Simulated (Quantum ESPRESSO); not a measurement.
# Li2O (Fm-3m): zone-centre phonons, part 3 of 5

Aim: the zone-centre modes of Li2O (Fm-3m).

Quantum ESPRESSO 7.5; DFT PBE, scalar-relativistic, plane waves, GBRV ultrasoft pseudopotentials.

So far. Step 5 (Linear response at Γ): The acoustic modes at Γ come out as far as 11.5 cm⁻¹ from zero, where they should vanish, a sizeable error of basis and grid; the Born charges miss their sum rule by 4.3e-4 e, which is good. Step 6 (Modes with the sum rule): The rule moves no optical mode by more than 0.2 cm⁻¹.

## Step 7: A frozen mode

The atoms are moved along one mode, by 0.015 Å at most in any Cartesian component, and the restoring forces give its frequency without the response code: a check of the response kernel of this functional.

Input file frozen.in:

```
 &control
    calculation='scf',
    prefix='x',
    outdir='./tmp',
    pseudo_dir='./pseudo',
    tprnfor=.true.,
 /
 &system
    ibrav=0,
    nat=3,
    ntyp=2,
    ecutwfc=55.0,
    ecutrho=440.0,
    occupations='fixed',
    nbnd=8,
 /
 &electrons
    conv_thr=1.0d-11,
    mixing_beta=0.7,
    electron_maxstep=100,
 /
ATOMIC_SPECIES
 Li      6.9400  Li.upf
 O      15.9990  O.upf
CELL_PARAMETERS angstrom
    -2.313074899    0.000000000    2.313074899
     0.000000000    2.313074899    2.313074899
    -2.313074899    2.313074899    0.000000000
ATOMIC_POSITIONS crystal
 Li     0.747330647   0.752260210   0.746184479
 Li     0.252669353   0.247739790   0.253815521
 O      0.000000000   0.000000000   0.000000000
K_POINTS automatic
 8 8 8 0 0 0
```

Run with:

```sh
$ OMP_NUM_THREADS=1 mpirun -n 4 pw.x -nk 4 -in frozen.in > frozen.out
```

Output:

```text
[banner, memory and clock lines left out]
Program PWSCF v.7.5

     Message from routine setup:
     using ibrav=0 with symmetry is DISCOURAGED, use correct ibrav instead

     G-vector sticks info

     bravais-lattice index     =            0
     lattice parameter (alat)  =       6.1816  a.u.
     unit-cell volume          =     167.0305 (a.u.)^3
     number of atoms/cell      =            3
     number of atomic types    =            2
     number of electrons       =        12.00
     number of Kohn-Sham states=            8
     kinetic-energy cutoff     =      55.0000  Ry
     charge density cutoff     =     440.0000  Ry
     scf convergence threshold =      1.0E-11
     mixing beta               =       0.7000
     number of iterations used =            8  plain     mixing
     Exchange-correlation= SLA  PW   PBE  PBE
                           (   1   4   3   4   0   0   0)

     celldm(1)=   6.181638  celldm(2)=   0.000000  celldm(3)=   0.000000
     celldm(4)=   0.000000  celldm(5)=   0.000000  celldm(6)=   0.000000

     crystal axes: (cart. coord. in units of alat)
               a(1) = (  -0.707107   0.000000   0.707107 )
               a(2) = (   0.000000   0.707107   0.707107 )
               a(3) = (  -0.707107   0.707107   0.000000 )

     reciprocal axes: (cart. coord. in units 2 pi/alat)
               b(1) = ( -0.707107 -0.707107  0.707107 )
               b(2) = (  0.707107  0.707107  0.707107 )
               b(3) = ( -0.707107  0.707107 -0.707107 )

     PseudoPot. # 1 for Li read from file:
     ./pseudo/Li.upf
     Pseudo is Ultrasoft, Zval =  3.0
     Using radial grid of  751 points,  5 beta functions with:
                l(1) =   0
                l(2) =   0
                l(3) =   0
                l(4) =   1
                l(5) =   1
     Q(r) pseudized with 10 coefficients,  rinner =    1.150   1.150   1.150

     PseudoPot. # 2 for O  read from file:
     ./pseudo/O.upf
     Pseudo is Ultrasoft + core correction, Zval =  6.0
     Using radial grid of  737 points,  5 beta functions with:
                l(1) =   0
                l(2) =   0
                l(3) =   1
                l(4) =   1
                l(5) =   2
     Q(r) pseudized with  8 coefficients,  rinner =    0.900   0.900   0.900
                                                       0.900   0.900

     atomic species   valence    mass     pseudopotential
     Li                3.00     6.94000     Li( 1.00)
     O                 6.00    15.99900     O ( 1.00)

      2 Sym. Ops., with inversion, found

   Cartesian axes

     site n.     atom                  positions (alat units)
         1        Li     tau(   1) = (  -1.0560747   1.0595604   1.0603709  )
         2        Li     tau(   2) = (  -0.3581389   0.3546532   0.3538427  )
         3        O      tau(   3) = (   0.0000000   0.0000000   0.0000000  )

     number of k points=   260

     Number of k-points >= 100: set verbosity='high' to print them.

     Dense  grid:    26133 G-vectors     FFT dimensions: (  45,  45,  45)

     Smooth grid:     9257 G-vectors     FFT dimensions: (  30,  30,  30)

     Initial potential from superposition of free atoms

     starting charge      11.0985, renormalised to      12.0000
     Starting wfcs are   14 randomized atomic wfcs

     per-process dynamical memory:    31.5 Mb

     Self-consistent Calculation

     iteration #  1     ecut=    55.00 Ry     beta= 0.70
     Davidson diagonalization with overlap
     ethr =  1.00E-02,  avg # of iterations =  2.1

     Threshold (ethr) on eigenvalues was too large:
     Diagonalizing with lowered threshold

     Davidson diagonalization with overlap
     ethr =  7.82E-04,  avg # of iterations =  1.9

     total energy              =     -61.50111299 Ry
     estimated scf accuracy    <       0.09470940 Ry

     iteration #  2     ecut=    55.00 Ry     beta= 0.70
     Davidson diagonalization with overlap
     ethr =  7.89E-04,  avg # of iterations =  1.0

     total energy              =     -61.50317893 Ry
     estimated scf accuracy    <       0.00674597 Ry

     iteration #  3     ecut=    55.00 Ry     beta= 0.70
     Davidson diagonalization with overlap
     ethr =  5.62E-05,  avg # of iterations =  2.1

     total energy              =     -61.50547395 Ry
     estimated scf accuracy    <       0.00148838 Ry

     iteration #  4     ecut=    55.00 Ry     beta= 0.70
     Davidson diagonalization with overlap
     ethr =  1.24E-05,  avg # of iterations =  3.7

     total energy              =     -61.50585664 Ry
     estimated scf accuracy    <       0.00004529 Ry

     iteration #  5     ecut=    55.00 Ry     beta= 0.70
     Davidson diagonalization with overlap
     ethr =  3.77E-07,  avg # of iterations =  2.8

     total energy              =     -61.50587726 Ry
     estimated scf accuracy    <       0.00000437 Ry

     iteration #  6     ecut=    55.00 Ry     beta= 0.70
     Davidson diagonalization with overlap
     ethr =  3.64E-08,  avg # of iterations =  2.7

     total energy              =     -61.50587885 Ry
     estimated scf accuracy    <       0.00000022 Ry

     iteration #  7     ecut=    55.00 Ry     beta= 0.70
     Davidson diagonalization with overlap
     ethr =  1.82E-09,  avg # of iterations =  3.2

     total energy              =     -61.50587899 Ry
     estimated scf accuracy    <       0.00000004 Ry

     iteration #  8     ecut=    55.00 Ry     beta= 0.70
     Davidson diagonalization with overlap
     ethr =  3.40E-10,  avg # of iterations =  2.0

     total energy              =     -61.50587900 Ry
     estimated scf accuracy    <          8.4E-10 Ry

     iteration #  9     ecut=    55.00 Ry     beta= 0.70
     Davidson diagonalization with overlap
     ethr =  6.99E-12,  avg # of iterations =  4.3

     total energy              =     -61.50587900 Ry
     estimated scf accuracy    <          3.1E-11 Ry

     iteration # 10     ecut=    55.00 Ry     beta= 0.70
     Davidson diagonalization with overlap
     ethr =  2.57E-13,  avg # of iterations =  3.6

     End of self-consistent calculation

     Number of k-points >= 100: set verbosity='high' to print the bands.

     highest occupied, lowest unoccupied level (ev):     2.7851    7.7483

!    total energy              =     -61.50587900 Ry
     estimated scf accuracy    <          1.3E-12 Ry

     The total energy is the sum of the following terms:
     one-electron contribution =     -25.32168809 Ry
     hartree contribution      =      15.36222183 Ry
     xc contribution           =     -14.37895941 Ry
     ewald contribution        =     -37.16745333 Ry

     convergence has been achieved in  10 iterations

     Forces acting on atoms (cartesian axes, Ry/au):

     atom    1 type  1   force =    -0.00403117    0.00095960    0.00023002
     atom    2 type  1   force =     0.00403117   -0.00095960   -0.00023002
     atom    3 type  2   force =     0.00000000    0.00000000    0.00000000

     Total force =     0.005869     Total SCF correction =     0.000000

     XML data file, charge density, pseudopotentials, collected wavefunctions
```

Wall time 5.7 s (4 MPI ranks of AMD EPYC 9B45 (Zen 5), shared host); 22 s of CPU time.

Read from the output:

```yaml
gap_on_the_k_mesh: 4.963 eV
frequency_from_the_forces: 520.1 cm⁻¹
frequency_from_linear_response: 520.4 cm⁻¹
```

The forces give 520.1 cm⁻¹ against 520.4 cm⁻¹ from linear response after the sum rule.

## Step 8: Check by a frozen phonon

The atoms are moved along one mode, by 0.015 Å at most in any Cartesian component, and the restoring forces give its frequency without the response code: a check of the response kernel of this functional.

frozen.in, as its differences from that of step 7:

```diff
@@ -29,5 +29,5 @@
 ATOMIC_POSITIONS crystal
- Li     0.747330647   0.752260210   0.746184479
- Li     0.252669353   0.247739790   0.253815521
- O      0.000000000   0.000000000   0.000000000
+ Li     0.753242437   0.746757563   0.753242437
+ Li     0.253242437   0.246757563   0.253242437
+ O     -0.002813248   0.002813248  -0.002813248
 K_POINTS automatic
```

Output:

```text
[banners, grids, parts of the stress and lines that vanish by symmetry left out]
[banner, memory and clock lines left out]
Program PWSCF v.7.5

     Message from routine setup:
     using ibrav=0 with symmetry is DISCOURAGED, use correct ibrav instead

     G-vector sticks info

     bravais-lattice index     =            0
     lattice parameter (alat)  =       6.1816  a.u.
     unit-cell volume          =     167.0305 (a.u.)^3
     number of atoms/cell      =            3
     number of atomic types    =            2
     number of electrons       =        12.00
     number of Kohn-Sham states=            8
     kinetic-energy cutoff     =      55.0000  Ry
     charge density cutoff     =     440.0000  Ry
     scf convergence threshold =      1.0E-11
     mixing beta               =       0.7000
     number of iterations used =            8  plain     mixing
     Exchange-correlation= SLA  PW   PBE  PBE
                           (   1   4   3   4   0   0   0)

     celldm(1)=   6.181638  celldm(2)=   0.000000  celldm(3)=   0.000000
     celldm(4)=   0.000000  celldm(5)=   0.000000  celldm(6)=   0.000000

     crystal axes: (cart. coord. in units of alat)
               a(1) = (  -0.707107   0.000000   0.707107 )
               a(2) = (   0.000000   0.707107   0.707107 )
               a(3) = (  -0.707107   0.707107   0.000000 )

     reciprocal axes: (cart. coord. in units 2 pi/alat)
               b(1) = ( -0.707107 -0.707107  0.707107 )
               b(2) = (  0.707107  0.707107  0.707107 )
               b(3) = ( -0.707107  0.707107 -0.707107 )

     PseudoPot. # 1 for Li read from file:
     ./pseudo/Li.upf
     Pseudo is Ultrasoft, Zval =  3.0
     Using radial grid of  751 points,  5 beta functions with:
                l(1) =   0
                l(2) =   0
                l(3) =   0
                l(4) =   1
                l(5) =   1
     Q(r) pseudized with 10 coefficients,  rinner =    1.150   1.150   1.150

     PseudoPot. # 2 for O  read from file:
     ./pseudo/O.upf
     Pseudo is Ultrasoft + core correction, Zval =  6.0
     Using radial grid of  737 points,  5 beta functions with:
                l(1) =   0
                l(2) =   0
                l(3) =   1
                l(4) =   1
                l(5) =   2
     Q(r) pseudized with  8 coefficients,  rinner =    0.900   0.900   0.900
                                                       0.900   0.900

     atomic species   valence    mass     pseudopotential
     Li                3.00     6.94000     Li( 1.00)
     O                 6.00    15.99900     O ( 1.00)

      8 Sym. Ops. (no inversion) found

   Cartesian axes

     site n.     atom                  positions (alat units)
         1        Li     tau(   1) = (  -1.0652457   1.0606602   1.0606602  )
         2        Li     tau(   2) = (  -0.3581389   0.3535534   0.3535534  )
         3        O      tau(   3) = (   0.0039785  -0.0000000  -0.0000000  )

     number of k points=    59
                       cart. coord. in units 2pi/alat
        k(    1) = (   0.0000000   0.0000000   0.0000000), wk =   0.0039062
        k(    2) = (  -0.0883883   0.0883883  -0.0883883), wk =   0.0312500
        k(    3) = (  -0.1767767   0.1767767  -0.1767767), wk =   0.0312500
        [... further k-points left out ...]

     Dense  grid:    26133 G-vectors     FFT dimensions: (  45,  45,  45)

     Smooth grid:     9257 G-vectors     FFT dimensions: (  30,  30,  30)

     Initial potential from superposition of free atoms

     starting charge      11.0985, renormalised to      12.0000
     Starting wfcs are   14 randomized atomic wfcs

     per-process dynamical memory:    24.6 Mb

     Self-consistent Calculation

     iteration #  1     ecut=    55.00 Ry     beta= 0.70
     Davidson diagonalization with overlap
     ethr =  1.00E-02,  avg # of iterations =  2.2

     Threshold (ethr) on eigenvalues was too large:
     Diagonalizing with lowered threshold

     Davidson diagonalization with overlap
     ethr =  7.83E-04,  avg # of iterations =  1.9

     total energy              =     -61.50110703 Ry
     estimated scf accuracy    <       0.09466235 Ry

     iteration #  2     ecut=    55.00 Ry     beta= 0.70
     Davidson diagonalization with overlap
     ethr =  7.89E-04,  avg # of iterations =  1.0

     total energy              =     -61.50314981 Ry
     estimated scf accuracy    <       0.00673163 Ry

     iteration #  3     ecut=    55.00 Ry     beta= 0.70
     Davidson diagonalization with overlap
     ethr =  5.61E-05,  avg # of iterations =  2.2

     total energy              =     -61.50544959 Ry
     estimated scf accuracy    <       0.00148148 Ry

     iteration #  4     ecut=    55.00 Ry     beta= 0.70
     Davidson diagonalization with overlap
     ethr =  1.23E-05,  avg # of iterations =  3.4

     total energy              =     -61.50583497 Ry
     estimated scf accuracy    <       0.00004787 Ry

     iteration #  5     ecut=    55.00 Ry     beta= 0.70
     Davidson diagonalization with overlap
     ethr =  3.99E-07,  avg # of iterations =  2.8

     total energy              =     -61.50585665 Ry
     estimated scf accuracy    <       0.00000522 Ry

     iteration #  6     ecut=    55.00 Ry     beta= 0.70
     Davidson diagonalization with overlap
     ethr =  4.35E-08,  avg # of iterations =  2.7

     total energy              =     -61.50585842 Ry
     estimated scf accuracy    <       0.00000023 Ry

     iteration #  7     ecut=    55.00 Ry     beta= 0.70
     Davidson diagonalization with overlap
     ethr =  1.94E-09,  avg # of iterations =  3.1

     total energy              =     -61.50585856 Ry
     estimated scf accuracy    <       0.00000002 Ry

     iteration #  8     ecut=    55.00 Ry     beta= 0.70
     Davidson diagonalization with overlap
     ethr =  1.43E-10,  avg # of iterations =  2.8

     total energy              =     -61.50585857 Ry
     estimated scf accuracy    <          3.1E-10 Ry

     iteration #  9     ecut=    55.00 Ry     beta= 0.70
     Davidson diagonalization with overlap
     ethr =  2.58E-12,  avg # of iterations =  4.4

     total energy              =     -61.50585857 Ry
     estimated scf accuracy    <          8.7E-11 Ry

     iteration # 10     ecut=    55.00 Ry     beta= 0.70
     Davidson diagonalization with overlap
     ethr =  7.27E-13,  avg # of iterations =  2.2

     End of self-consistent calculation

          k = 0.0000 0.0000 0.0000 (  1139 PWs)   bands (ev):

   -40.1983 -39.8730 -12.6356   2.7540   2.7540   2.7568   8.0035  14.6855

          k =-0.0884 0.0884-0.0884 (  1167 PWs)   bands (ev):

   -40.1840 -39.8836 -12.6061   2.2458   2.6824   2.6849   8.4216  14.6808

     [... levels at further k-points left out ...]

     highest occupied, lowest unoccupied level (ev):     2.7568    7.7473

!    total energy              =     -61.50585857 Ry
     estimated scf accuracy    <          8.9E-12 Ry

     The total energy is the sum of the following terms:
     one-electron contribution =     -25.32380650 Ry
     hartree contribution      =      15.36351103 Ry
     xc contribution           =     -14.37909994 Ry
     ewald contribution        =     -37.16646317 Ry

     convergence has been achieved in  10 iterations

     Forces acting on atoms (cartesian axes, Ry/au):

     atom    1 type  1   force =     0.00267513   -0.00000000    0.00000000
     atom    2 type  1   force =     0.00267513    0.00000000   -0.00000000
     atom    3 type  2   force =    -0.00535025   -0.00000000    0.00000000

     Total force =     0.006553     Total SCF correction =     0.000000

     XML data file, charge density, pseudopotentials, collected wavefunctions
```

Run time: 2.5 s. Hardware: 4 MPI ranks; 9.3 s of CPU time.

Read from the output:

| Quantity | Value |
| --- | --- |
| gap on the k-mesh | 4.990 eV |
| frequency from the forces | 423.9 cm⁻¹ |
| frequency from linear response | 424.1 cm⁻¹ |

The forces give 423.9 cm⁻¹ against 424.1 cm⁻¹ from linear response after the sum rule.

## Step 9: The LO-TO splitting (1 0 0)

A longitudinal polar mode sets up a macroscopic field that stiffens it; the term hangs on the direction from which q goes to zero.

Input file dynmat.in:

```
 &input
    fildyn='g.dyn',
    asr='simple',
    fileig='dynmat.eig',
    q(1)=1.0,
    q(2)=0.0,
    q(3)=0.0,
 /
```

Run with:

```sh
$ dynmat.x -in dynmat.in > dynmat.out
```

Output:

```text
[banner, memory and clock lines left out]
Program DYNMAT v.7.5

     Reading Dynamical Matrix from file g.dyn
     ...Force constants read
     ...epsilon and Z* read

     Polarizability (A^3 units)
     multiply by 0.610818 for Clausius-Mossotti correction
         3.764882   -0.000000    0.000000
        -0.000000    3.764882   -0.000000
         0.000000    0.000000    3.764882

     IR activities are in (D/A)^2/amu units

# mode   [cm-1]    [THz]      IR
    1     -0.00   -0.0000    0.0000
    2      0.00    0.0000    0.0000
    3      0.00    0.0000    0.0000
    4    424.08   12.7137   10.1836
    5    424.08   12.7137   10.1836
    6    520.37   15.6004    0.0000
    7    520.37   15.6004    0.0000
    8    520.37   15.6004    0.0000
    9    693.72   20.7972   10.1836

[end of the log left out, with the tail of the file of modes that dynmat.x writes under the same name]
```

It took 0.54 s on 1 thread.

Numbers from this step:

| Quantity | Value |
| --- | --- |
| highest mode moved by the LO-TO term | 693.7 cm⁻¹ |

Zone-centre frequencies as printed; negative means imaginary. Modes:

```csv
mode,frequency (cm⁻¹)
1,0
2,0
3,0
4,424.1
5,424.1
6,520.4
7,520.4
8,520.4
9,693.7
```

The field moves one mode, from 424 to 694 cm⁻¹; the others stay.

## Step 10: Ground state, volume × 0.94

Bonds stiffen under compression, so frequencies follow the volume; the atoms are not relaxed anew.

Input file scf.in:

```
 &control
    calculation='scf',
    prefix='x',
    outdir='./tmp',
    pseudo_dir='./pseudo',
    tprnfor=.true.,
    tstress=.true.,
 /
 &system
    ibrav=0,
    nat=3,
    ntyp=2,
    ecutwfc=55.0,
    ecutrho=440.0,
    occupations='fixed',
    nbnd=8,
 /
 &electrons
    conv_thr=1.0d-12,
    mixing_beta=0.7,
    electron_maxstep=100,
 /
ATOMIC_SPECIES
 Li      6.9400  Li.upf
 O      15.9990  O.upf
CELL_PARAMETERS angstrom
    -2.265856039    0.000000000    2.265856039
     0.000000000    2.265856039    2.265856039
    -2.265856039    2.265856039    0.000000000
ATOMIC_POSITIONS crystal
 Li     0.750000000   0.750000000   0.750000000
 Li     0.250000000   0.250000000   0.250000000
 O      0.000000000   0.000000000   0.000000000
K_POINTS automatic
 8 8 8 0 0 0
```

Run with:

```sh
$ OMP_NUM_THREADS=1 mpirun -n 4 pw.x -nk 4 -in scf.in > scf.out
```

Output:

```text
[banners, grids, parts of the stress and lines that vanish by symmetry left out]
[banner, memory and clock lines left out]
Program PWSCF v.7.5

[...]
kinetic-energy cutoff     =      55.0000  Ry
     charge density cutoff     =     440.0000  Ry
     scf convergence threshold =      1.0E-12
[...]
Exchange-correlation= SLA  PW   PBE  PBE
                           (   1   4   3   4   0   0   0)
[...]
48 Sym. Ops., with inversion, found
[...]
number of k points=    29
[...]
End of self-consistent calculation
[...]
highest occupied, lowest unoccupied level (ev):     3.1844    8.2985
!    total energy              =     -61.50419405 Ry
[...]
convergence has been achieved in  27 iterations
[...]
atom    1 type  1   force =     0.00000000   -0.00000000    0.00000000
     atom    2 type  1   force =    -0.00000000    0.00000000   -0.00000000
     atom    3 type  2   force =     0.00000000   -0.00000000    0.00000000
     Total force =     0.000000     Total SCF correction =     0.000000
[...]
total   stress  (Ry/bohr**3)                   (kbar)     P=       54.21
[...]
XML data file, charge density, pseudopotentials, collected wavefunctions
```

Run time: 3.2 s. Hardware: 4 MPI ranks.

Read from the output:

```yaml
volume_per_atom: 7.755 Å³
pressure: 5.421 GPa
gap_on_the_k_mesh: 5.114 eV
```

(Part 3 of 5 ends here.)

[Host names and launcher messages were left out of these logs when they were recorded.]

[Logs are printed without paths, hosts, clocks, repeated set-up lines and the standing remarks that a program may print on its own settings, such as how far it seeks lower states.]

[Hosts, paths, dates, database ids (printed as entryN), source tags and the programs' standing remarks are cut or masked in the printed files.]
